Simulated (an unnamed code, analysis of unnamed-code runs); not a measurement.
# Te_Si (0) in a 64-atom cell of Si (Fd-3m)

How does the lattice of Si (Fd-3m) respond to Te_Si at charge 0, and which states lie at the filling edge? The model is a cell of 64 host atoms with 1 Si taken out and 1 Te put in.

Main program and level: unnamed code; plane-wave PAW DFT, PBE; relaxation and single points of a defect supercell.

### 1. Starting point

The cell holds 64 atoms: 63 Si and 1 Te. Its edges and angles: a = 10.940 Å, b = 10.940 Å, c = 10.940 Å, α = 90.0°, β = 90.0°, γ = 90.0°. It derives from Si (space group Fd-3m). Nearest the centre at fractional (0.500, 0.500, 0.500): Te57 at 0.00 Å, Si16 at 2.37 Å, Si38 at 2.37 Å, Si23 at 2.37 Å, Si61 at 2.37 Å, Si28 at 3.87 Å, Si19 at 3.87 Å, Si12 at 3.87 Å.

Coordinates:

```xyz
64
Lattice="10.9396 0.0000 0.0000 0.0000 10.9396 0.0000 0.0000 0.0000 10.9396" Properties=species:S:1:pos:R:3 pbc="T T T"
Si    0.0000    0.0000    0.0000
Si    0.0000    2.7349    2.7349
Si    2.7349    0.0000    2.7349
Si    2.7349    2.7349    0.0000
Si    1.3675    1.3675    1.3675
Si    1.3675    4.1024    4.1024
Si    4.1024    1.3675    4.1024
Si    4.1024    4.1024    1.3675
Si    0.0000    0.0000    5.4698
Si    0.0000    2.7349    8.2047
Si    2.7349    0.0000    8.2047
Si    2.7349    2.7349    5.4698
Si    1.3675    1.3675    6.8373
Si    1.3675    4.1024    9.5722
Si    4.1024    1.3675    9.5722
Si    4.1024    4.1024    6.8373
Si    0.0000    5.4698    0.0000
Si    0.0000    8.2047    2.7349
Si    2.7349    5.4698    2.7349
Si    2.7349    8.2047    0.0000
Si    1.3675    6.8373    1.3675
Si    1.3675    9.5722    4.1024
Si    4.1024    6.8373    4.1024
Si    4.1024    9.5722    1.3675
Si    0.0000    5.4698    5.4698
Si    0.0000    8.2047    8.2047
Si    2.7349    5.4698    8.2047
Si    2.7349    8.2047    5.4698
Si    1.3675    6.8373    6.8373
Si    1.3675    9.5722    9.5722
Si    4.1024    6.8373    9.5722
Si    4.1024    9.5722    6.8373
Si    5.4698    0.0000    0.0000
Si    5.4698    2.7349    2.7349
Si    8.2047    0.0000    2.7349
Si    8.2047    2.7349    0.0000
Si    6.8373    1.3675    1.3675
Si    6.8373    4.1024    4.1024
Si    9.5722    1.3675    4.1024
Si    9.5722    4.1024    1.3675
Si    5.4698    0.0000    5.4698
Si    5.4698    2.7349    8.2047
Si    8.2047    0.0000    8.2047
Si    8.2047    2.7349    5.4698
Si    6.8373    1.3675    6.8373
Si    6.8373    4.1024    9.5722
Si    9.5722    1.3675    9.5722
Si    9.5722    4.1024    6.8373
Si    5.4698    5.4698    0.0000
Si    5.4698    8.2047    2.7349
Si    8.2047    5.4698    2.7349
Si    8.2047    8.2047    0.0000
Si    6.8373    6.8373    1.3675
Si    6.8373    9.5722    4.1024
Si    9.5722    6.8373    4.1024
Si    9.5722    9.5722    1.3675
Te    5.4698    5.4698    5.4698
Si    5.4698    8.2047    8.2047
Si    8.2047    5.4698    8.2047
Si    8.2047    8.2047    5.4698
Si    6.8373    6.8373    6.8373
Si    6.8373    9.5722    9.5722
Si    9.5722    6.8373    9.5722
Si    9.5722    9.5722    6.8373
```

Screening for the image-charge correction: ε∞ = 12.98, ε0 = 12.98, from a response run on this crystal (DFPT, PBE) at that run's own cell.

The cell's shortest repeat is 10.9 Å.

The run is spin-polarised, with the moment locked to 2 μB.

### 2. Geometry, PBE

Each atom starts 0.05 Å or so off its site in a random direction: a symmetric start keeps its symmetry, and would miss off-centre moves and Jahn–Teller distortions. Forces are taken at the zone centre alone. The moment is locked at 2 μB to get this spin state; other moments, where tried, are runs of their own.

Contents of q0_M2.relax_smeared/input.yaml:

```yaml
crystal:
  lattice:
    - [5.46982097, 0.0, 0.0]
    - [0.0, 5.46982097, 0.0]
    - [0.0, 0.0, 5.46982097]
  atoms:
    - { symbol: Si, position: [0.0, 0.0, 0.0] }
    - { symbol: Si, position: [0.0, 0.5, 0.5] }
    - { symbol: Si, position: [0.5, 0.0, 0.5] }
    - { symbol: Si, position: [0.5, 0.5, 0.0] }
    - { symbol: Si, position: [0.25, 0.25, 0.25] }
    - { symbol: Si, position: [0.25, 0.75, 0.75] }
    - { symbol: Si, position: [0.75, 0.25, 0.75] }
    - { symbol: Si, position: [0.75, 0.75, 0.25] }
  supercell: [2, 2, 2]
  defects: [{ substitution: { at: 56, symbol: Te } }]
basis:
  ecutwfc: 420
  xc_grid: 2
hamiltonian:
  xc: pbe
kpoints:
  mp_grid: { grid: [1, 1, 1] }
magnetization:
  spin_polarized: true
  initial_magnetization: 2
  spin_locking: { lock_magnetization: hard }
scf:
  occupations: { method: fermi_dirac, width: 0.01 }
  max_iter: 80
output:
  forces: true
  charged_corrections: { epsilon: 12.98, static_epsilon: 12.98 }
relax:
  f_tol: 0.01
  max_steps: 80
  random_displacement: { amplitude: 0.05, seed: 2973 }
checkpoint:
  write: "../q0_M2.relax_smeared.run"
  compress: false
  write_wavefunctions: true
  write_every: 100000
```

Run with:

```console
dft run input.yaml --threads 4 --pin off --max-ram 8478MiB --backend cpu --events-out ev --progress --plain --runs-dir out
```

Numbers of over 12 decimals in the logs are rounded to 6 here.

The log of the run:

```text
[... repeated set-up lines and file paths are left out, and long positions are rounded to six places ...]
Engine: dft, aarch64-unknown-linux-gnu
Pseudopotentials: kind: paw
Pseudopotential: Si, paw, valence charge 4, recommended cutoff 420 eV (normal), Si.paw
Pseudopotential: Te, paw, valence charge 16, recommended cutoff 420 eV (normal), Te.paw
Functional definition: PBE
  parameter kappa = 0.804
  parameter beta = 0.066725
  exchange = pbe_x(kappa = kappa, mu = beta*pi^2/3)
  correlation = pbe_c(beta = beta)
Crystal: 64 atoms, lattice volume = 1309.210 Å³
Basis set: ecut = 420 eV, 25677 PW (Γ), exchange–correlation on 150×150×150 points (8 copies of the dense FFT grid, shifted against one another)
Bands: 199, of which v1, the nominal top of the filled ones, is band 134 counted from 1 (133 counted from 0)
Symmetry: 1 space group operations
k-points: 1
Non-local potential: Si, projectors of the file, l = 0: 2, l = 1: 2, l = 2: 2
Non-local potential: Te, projectors of the file, l = 0: 2, l = 1: 2, l = 2: 2, l = 3: 2
PAW form: soft (Blöchl's): semilocal exchange-correlation on the pseudo side does not see the compensation charge
PAW one-centre angular grid: Si, 110 points (default); XC on 64 Gauss nodes
PAW one-centre angular grid: Te, 590 points (default); XC on 64 Gauss nodes
Initial density: superposition of atomic densities (chi_scale 0.1, normalization cell)
Starting moments: Σ|m| = 2 μB on 64 of 64 sites
Initial wavefunctions: pseudopotential atomic-orbital guess
Functional: x = pbe(κ = 0.804, μ = 0.219515), c = pbe(β = 0.066725)
SCF iter   1: F=—  HF=-47032.077940 eV  |F-HF|=—  |Δ(HF+E_count)|=         —  Δρ=2.39e-2 (↑2.33e-2 ↓2.39e-2)  dr2=3.26e1  dr2_m=5.82e-3  M=2.000 μB ∫|m|=2.000 μB  β_m=0.30  ethr=3.10e-3  ⟨swp⟩=7.0  Hψ=1956  notcnv=0  defer=40
preconditioner: auto → Kerker (q_TF=auto, 2.094 Å⁻¹)  [metal: Δε(μ)=0.018 eV  Ē_g=8.068 eV  σ=0.010 eV  W_gap=0.42  n_scr=202 (ndim 8)  ℏωp=16.5 eV  f_vac=0.000  D(μ)=51.82/eV (n_scr^D=436)]
spin=Collinear: Kerker preconditioning applied to the charge; magnetization (m = ρ↑ − ρ↓) channel mixes plain (no charge-response kernel on spin).
SCF iter   2: F=—  HF=-47029.342793 eV  |F-HF|=—  |Δ(HF+E_count)|=    2.74e0  Δρ=1.84e-2 (↑1.79e-2 ↓1.84e-2)  dr2=2.04e1  dr2_m=3.58e-3  M=2.000 μB ∫|m|=2.001 μB  β_m=0.64  ethr=3.10e-3  ⟨swp⟩=1.0  Hψ=458  notcnv=0  defer=40
SCF iter   3: F=—  HF=-47024.759653 eV  |F-HF|=—  |Δ(HF+E_count)|=    4.58e0  Δρ=2.24e-3 (↑2.24e-3 ↓2.10e-3)  dr2=3.30e-1  dr2_m=2.68e-3  M=2.000 μB ∫|m|=2.125 μB  β_m=0.82  ethr=3.10e-3  ⟨swp⟩=3.5  Hψ=588  notcnv=0  defer=40
SCF iter   4: F=—  HF=-47024.917931 eV  |F-HF|=—  |Δ(HF+E_count)|=   1.58e-1  Δρ=8.52e-4 (↑8.52e-4 ↓7.27e-4)  dr2=6.05e-2  dr2_m=5.80e-4  M=2.000 μB ∫|m|=2.133 μB  β_m=0.91  ethr=1.23e-4  ⟨swp⟩=3.0  Hψ=692  notcnv=0  defer=110
SCF iter   5: F=—  HF=-47024.961156 eV  |F-HF|=—  |Δ(HF+E_count)|=   4.32e-2  Δρ=2.12e-4 (↑2.12e-4 ↓1.56e-4)  dr2=7.05e-3  dr2_m=7.91e-5  M=2.000 μB ∫|m|=2.141 μB  β_m=0.90  ethr=2.26e-5  ⟨swp⟩=3.5  Hψ=584  notcnv=0  defer=110
SCF iter   6: F=—  HF=-47024.961805 eV  |F-HF|=—  |Δ(HF+E_count)|=   6.48e-4  Δρ=9.15e-5 (↑9.15e-5 ↓6.81e-5)  dr2=1.25e-3  dr2_m=1.30e-5  M=2.000 μB ∫|m|=2.145 μB  β_m=0.92  ethr=2.63e-6  ⟨swp⟩=2.5  Hψ=468  notcnv=0  defer=110
SCF iter   7: F=—  HF=-47024.961442 eV  |F-HF|=—  |Δ(HF+E_count)|=   3.63e-4  Δρ=4.02e-5 (↑4.02e-5 ↓2.27e-5)  dr2=1.25e-4  dr2_m=2.83e-6  M=2.000 μB ∫|m|=2.143 μB  β_m=0.96  ethr=4.67e-7  ⟨swp⟩=2.0  Hψ=540  notcnv=0  defer=110
SCF iter   8: F=—  HF=-47024.961495 eV  |F-HF|=—  |Δ(HF+E_count)|=   5.24e-5  Δρ=1.55e-5 (↑1.55e-5 ↓8.19e-6)  dr2=1.65e-5  dr2_m=4.98e-7  M=2.000 μB ∫|m|=2.143 μB  β_m=0.98  ethr=4.67e-8  ⟨swp⟩=2.0  Hψ=547  notcnv=0  defer=110
SCF iter   9: F=—  HF=-47024.961503 eV  |F-HF|=—  |Δ(HF+E_count)|=   8.30e-6  Δρ=7.00e-6 (↑7.00e-6 ↓3.27e-6)  dr2=4.26e-6  dr2_m=1.10e-7  M=2.000 μB ∫|m|=2.144 μB  β_m=0.99  ethr=9.33e-10  ⟨swp⟩=5.0  Hψ=1226  notcnv=0
SCF iter  10: F=—  HF=-47024.961504 eV  |F-HF|=—  |Δ(HF+E_count)|=   1.21e-6  Δρ=2.41e-6 (↑2.41e-6 ↓1.13e-6)  dr2=4.15e-7  dr2_m=1.32e-8  M=2.000 μB ∫|m|=2.144 μB  β_m=0.99  ethr=9.33e-10  ⟨swp⟩=4.5  Hψ=1203  notcnv=0
SCF iter  11: F=-47024.961504 eV  HF=-47024.961504 eV  |F-HF|=2.15e-8  |Δ(HF+E_count)|=   1.94e-7  Δρ=7.81e-7 (↑7.81e-7 ↓5.32e-7)  dr2=6.65e-8  dr2_m=9.86e-10  M=2.000 μB ∫|m|=2.144 μB  ethr=1.55e-10  ⟨swp⟩=3.5  Hψ=934  notcnv=0
SCF 1 converged in 11 iterations: F = -47024.961504 eV  dr2 = 6.65e-8
  greatest PAW one-centre occupation: 0.998 electrons in one spin orbital (limit 2), on the Te atom at site 56 (counted from 0), in its partial waves of l = 2
relax step   1: F+E_penalty+E_count = -47024.96150425 eV  Δ(F+E_penalty+E_count) = +0.000e0 eV  max|allowed force component| = 2.423e0 eV/Å  Δτ_max = 0.0000 Å  (11 SCF iters, dr2 threshold 2.50e-6 eV, accepted)
[... the SCF cycles and remarks between the steps are left out from here to the last step ...]
relax step   2: F+E_penalty+E_count = -47027.44159269 eV  Δ(F+E_penalty+E_count) = -2.480e0 eV  max|allowed force component| = 8.150e-1 eV/Å  Δτ_max = 0.1949 Å  (6 SCF iters, dr2 threshold 1.00e-4 eV, accepted)
relax step   3: F+E_penalty+E_count = -47027.73551721 eV  Δ(F+E_penalty+E_count) = -2.939e-1 eV  max|allowed force component| = 6.846e-1 eV/Å  Δτ_max = 0.2000 Å  (6 SCF iters, dr2 threshold 4.15e-5 eV, accepted)
relax step   4: F+E_penalty+E_count = -47027.79075625 eV  Δ(F+E_penalty+E_count) = -5.524e-2 eV  max|allowed force component| = 1.905e-1 eV/Å  Δτ_max = 0.1782 Å  (6 SCF iters, dr2 threshold 5.30e-5 eV, accepted)
relax step   5: F+E_penalty+E_count = -47027.79796166 eV  Δ(F+E_penalty+E_count) = -7.205e-3 eV  max|allowed force component| = 1.541e-2 eV/Å  Δτ_max = 0.0372 Å  (6 SCF iters, dr2 threshold 2.81e-6 eV, accepted)
SCF iter   1: F=—  HF=-47027.799016 eV  |F-HF|=—  |Δ(HF+E_count)|=         —  Δρ=7.27e-5 (↑6.94e-5 ↓7.27e-5)  dr2=1.99e-4  dr2_m=1.44e-6  M=2.000 μB ∫|m|=2.180 μB  β_m=0.30  ethr=7.76e-7  ⟨swp⟩=5.0  Hψ=948  notcnv=0  defer=110
SCF iter   2: F=—  HF=-47027.799029 eV  |F-HF|=—  |Δ(HF+E_count)|=   1.30e-5  Δρ=5.37e-5 (↑5.12e-5 ↓5.37e-5)  dr2=1.03e-4  dr2_m=8.41e-7  M=2.000 μB ∫|m|=2.180 μB  β_m=0.65  ethr=7.43e-8  ⟨swp⟩=2.0  Hψ=460  notcnv=0  defer=110
SCF iter   3: F=—  HF=-47027.799000 eV  |F-HF|=—  |Δ(HF+E_count)|=   2.86e-5  Δρ=4.72e-6 (↑4.56e-6 ↓4.72e-6)  dr2=1.02e-6  dr2_m=3.06e-8  M=2.000 μB ∫|m|=2.180 μB  β_m=0.75  ethr=3.84e-8  ⟨swp⟩=2.0  Hψ=521  notcnv=0  defer=110
SCF iter   4: F=—  HF=-47027.798386 eV  |F-HF|=—  |Δ(HF+E_count)|=   6.14e-4  Δρ=1.32e-6 (↑1.29e-6 ↓1.32e-6)  dr2=9.12e-8  dr2_m=5.16e-9  M=2.000 μB ∫|m|=2.180 μB  β_m=0.84  ethr=3.73e-11  ⟨swp⟩=5.0  Hψ=1343  notcnv=0
iter 5 did not close the SCF: its close was put off for a magnetic moment that had not settled (scf_convergence_deferred on its scf_iter line)
SCF iter   5: F=-47027.798386 eV  HF=-47027.798386 eV  |F-HF|=3.70e-9  |Δ(HF+E_count)|=   5.77e-8  Δρ=4.37e-7 (↑4.37e-7 ↓3.35e-7)  dr2=1.07e-8  dr2_m=5.87e-10  M=2.000 μB ∫|m|=2.180 μB  β_m=0.92  ethr=3.40e-11  ⟨swp⟩=2.0  Hψ=1223  notcnv=0
SCF iter   6: F=-47027.798386 eV  HF=-47027.798386 eV  |F-HF|=5.31e-10  |Δ(HF+E_count)|=   7.63e-9  Δρ=1.41e-7 (↑1.41e-7 ↓1.20e-7)  dr2=1.43e-9  dr2_m=4.50e-11  M=2.000 μB ∫|m|=2.180 μB  ethr=4.01e-12  ⟨swp⟩=1.0  Hψ=964  notcnv=0
SCF 6 converged in 6 iterations: F = -47027.798386 eV  dr2 = 1.43e-9
relax step   6: F+E_penalty+E_count = -47027.79838624 eV  Δ(F+E_penalty+E_count) = -4.246e-4 eV  max|allowed force component| = 9.555e-3 eV/Å  Δτ_max = 0.0050 Å  (6 SCF iters, accepted)
NSCF: frozen V_eff on 1 k-points
the band table was solved once a step of the walk had ended and its energy, with any forces and stress, was formed, with the checks that follow a solve (2231 applications of the Hamiltonian). They found nothing against the state; [...]
SCF converged after 6 iterations
Stability checked in part: among states of this total moment the steps that led to this state did not find it unstable. No probe was made; neither looks for a lower state of another moment (fixed_total_moment; see scf.lower_state_search)
Magnetization: 2.0000 μB (135.0000 up, 133.0000 down)
Absolute magnetization: 2.1809 μB (∫|ρ↑−ρ↓|, with the PAW one-centre terms)
Spin contamination: 0.0037 ħ² per cell (⟨S²⟩ above its minimum at these occupations)
Per-site moments (μB) at R_I (Å): [(0.00149988, 0.977944), (0.00386325, 0.973217), (0.00345809, 0.973488), [... 61 left out ...]
Free energy (F): -47027.798386 eV
Harris-Foulkes:  -47027.798386 eV  (|F-HF|=5.31e-10)
Internal energy: -47027.798118 eV  (E = F + TS)
E sigma→0 (E₀):  -47027.798252 eV
Entropy (-TS):   -0.000268 eV (-0.004 meV/atom)
Fermi energy:    6.636462 (↑ 6.822366, ↓ 6.343717) eV
--- Per-component energies (eV) ---
  E_band       = -5.518376
  E_kinetic    = 2733.022449
  E_local      = -3848.022280  (includes V_loc(G=0)·N_el)
  E_nonlocal   = 1318.975057
  E_hartree    = 1687.648945
  E_xc         = -3598.100765
  E_vxc        = -3045.627448  (∫ρ·V_xc dr)
  E_paw        = -36970.577029  (= ΣΔE_a)
  E_vpaw       = -539.164621  (= ΣTr[D̂ρ^β])
  E_aug_tail   = 0.000187  (compensation charges beyond the density's cutoff)
  E_ewald      = -8350.744682
  E_smearing   = -0.000268  (= −TS)
  E_closure    = 0.000000  (closes the sum)
  Σ components = -47027.798386   (vs F -47027.798386, Δ=0.00e0)
--- Forces (eV/Å), atoms counted from 1 ---
  atom   1  Si     0.00019796     0.00012767    -0.00295837
  atom   2  Si    -0.00213499    -0.00083256    -0.00123182
  [... 9 atoms left out ...]
  atom  12  Si    -0.00077038    -0.00069938     0.00159089
  [... 3 atoms left out ...]
  atom  16  Si     0.00612329     0.00955500    -0.00397764
  [... 2 atoms left out ...]
  atom  19  Si    -0.00077609    -0.00153743     0.00348131
  [... 3 atoms left out ...]
  atom  23  Si    -0.00849488     0.00661849    -0.00272937
  [... 4 atoms left out ...]
  atom  28  Si     0.00188345     0.00159887    -0.00194603
  [... 9 atoms left out ...]
  atom  38  Si     0.00368721    -0.00428956    -0.00123053
  [... 3 atoms left out ...]
  atom  42  Si    -0.00118965    -0.00159726    -0.00184826
  [... 1 atom left out ...]
  atom  44  Si     0.00043149     0.00355037     0.00012792
  [... 12 atoms left out ...]
  atom  57  Te     0.00678909    -0.00353295     0.00333587
  [... 3 atoms left out ...]
  atom  61  Si    -0.00570756    -0.00735239    -0.00272515
  [... 3 atoms left out ...]
  max |Σ_I F_I| component: 5.78e-6 eV/Å
--- Band table (eV) ---
  k-point 0 ↑: bands = ["-31.4056", "-31.4054", "-31.3875", "-31.3872", [... 191 left out ...] "10.9110", "10.9114", "10.9117", "10.9124"]
  k-point 0 ↓: bands = ["-31.3925", "-31.3923", "-31.3722", "-31.3719", [... 191 left out ...] "10.9442", "10.9444", "10.9448", "10.9526"]
--- Relaxed structure (6 steps of the walk, 6 accepted, 0 SCFs on fresh bases) ---
  F+E_penalty+E_count = -47027.79838624 eV   max|allowed force component| = 9.555e-3 eV/Å
  atoms:
    - { symbol: Si, position: [0.000370, -0.000290, -0.000291] }
    - { symbol: Si, position: [-0.000482, 0.249298, 0.249297] }
    [... 9 atoms left out ...]
    - { symbol: Si, position: [0.247351, 0.245477, 0.498068] }
    [... 3 atoms left out ...]
    - { symbol: Si, position: [0.358569, 0.357099, 0.641373] }
    [... 2 atoms left out ...]
    - { symbol: Si, position: [0.247539, 0.498433, 0.245360] }
    [... 3 atoms left out ...]
    - { symbol: Si, position: [0.359302, 0.640915, 0.357645] }
    [... 4 atoms left out ...]
    - { symbol: Si, position: [0.247798, 0.752120, 0.501845] }
    [... 9 atoms left out ...]
    - { symbol: Si, position: [0.639151, 0.360951, 0.360741] }
    [... 3 atoms left out ...]
    - { symbol: Si, position: [0.501822, 0.245571, 0.752818] }
    [... 1 atom left out ...]
    - { symbol: Si, position: [0.753469, 0.246426, 0.501915] }
    [... 12 atoms left out ...]
    - { symbol: Te, position: [0.496176, 0.503660, 0.504161] }
    [... 3 atoms left out ...]
    - { symbol: Si, position: [0.642724, 0.641480, 0.641094] }
    [... 3 atoms left out ...]
```

Wall time 88 s (4 threads of Arm Neoverse V2, shared host); peak memory 1.7 GiB.

Step by step:

| step | energy less that of the first step (eV) | largest force component (eV/Å) |
| --- | --- | --- |
| 1 | 0.0000 | 2.4228 |
| 2 | -2.4801 | 0.8150 |
| 3 | -2.7740 | 0.6846 |
| 4 | -2.8293 | 0.1905 |
| 5 | -2.8365 | 0.0154 |
| 6 | -2.8369 | 0.0096 |

The atoms that moved most (Å, from the sites as typed, ahead of the random displacement, the mean shift of all atoms taken out):

| atom | dx | dy | dz | length |
| --- | --- | --- | --- | --- |
| Si16 | -0.183 | -0.194 | 0.181 | 0.322 |
| Si61 | 0.191 | 0.182 | 0.178 | 0.319 |
| Si23 | -0.175 | 0.176 | -0.187 | 0.311 |
| Si38 | 0.152 | -0.152 | -0.154 | 0.264 |
| Te57 | -0.045 | 0.042 | 0.048 | 0.078 |
| Si12 | -0.032 | -0.048 | -0.019 | 0.060 |
| Si60 | 0.048 | 0.032 | -0.019 | 0.060 |
| Si42 | 0.017 | -0.047 | 0.033 | 0.060 |

The largest force component ends at 0.0096 eV/Å, within the tolerance of 0.01 eV/Å. The energy fell by 2.84 eV, counted from the randomly displaced start.

Neighbours of Te57 at the end:

| atom | distance (Å) |
| --- | --- |
| Si23 | 2.658 |
| Si61 | 2.662 |
| Si16 | 2.663 |
| Si38 | 2.710 |
| Si27 | 3.841 |
| Si58 | 3.842 |
| Si28 | 3.843 |
| Si42 | 3.921 |
| Si59 | 3.922 |
| Si12 | 3.923 |
| Si19 | 3.926 |
| Si60 | 3.927 |
| Si50 | 3.928 |
| Si44 | 3.980 |

(Continued in part 2 of 2.)

[Logs are printed without paths, hosts, clocks, repeated set-up lines and the standing remarks that a program may print on its own settings, such as how far it seeks lower states.]

[Hosts, paths, dates, database ids (printed as entryN), source tags and the programs' standing remarks are cut or masked in the printed files.]

[A defect's name tells the site on which it was built; relaxed atoms can leave that site.]

[For some hosts the program warned that the k-mesh of the response run may be too coarse for force constants and the static dielectric constant; such warnings are not shown here.]
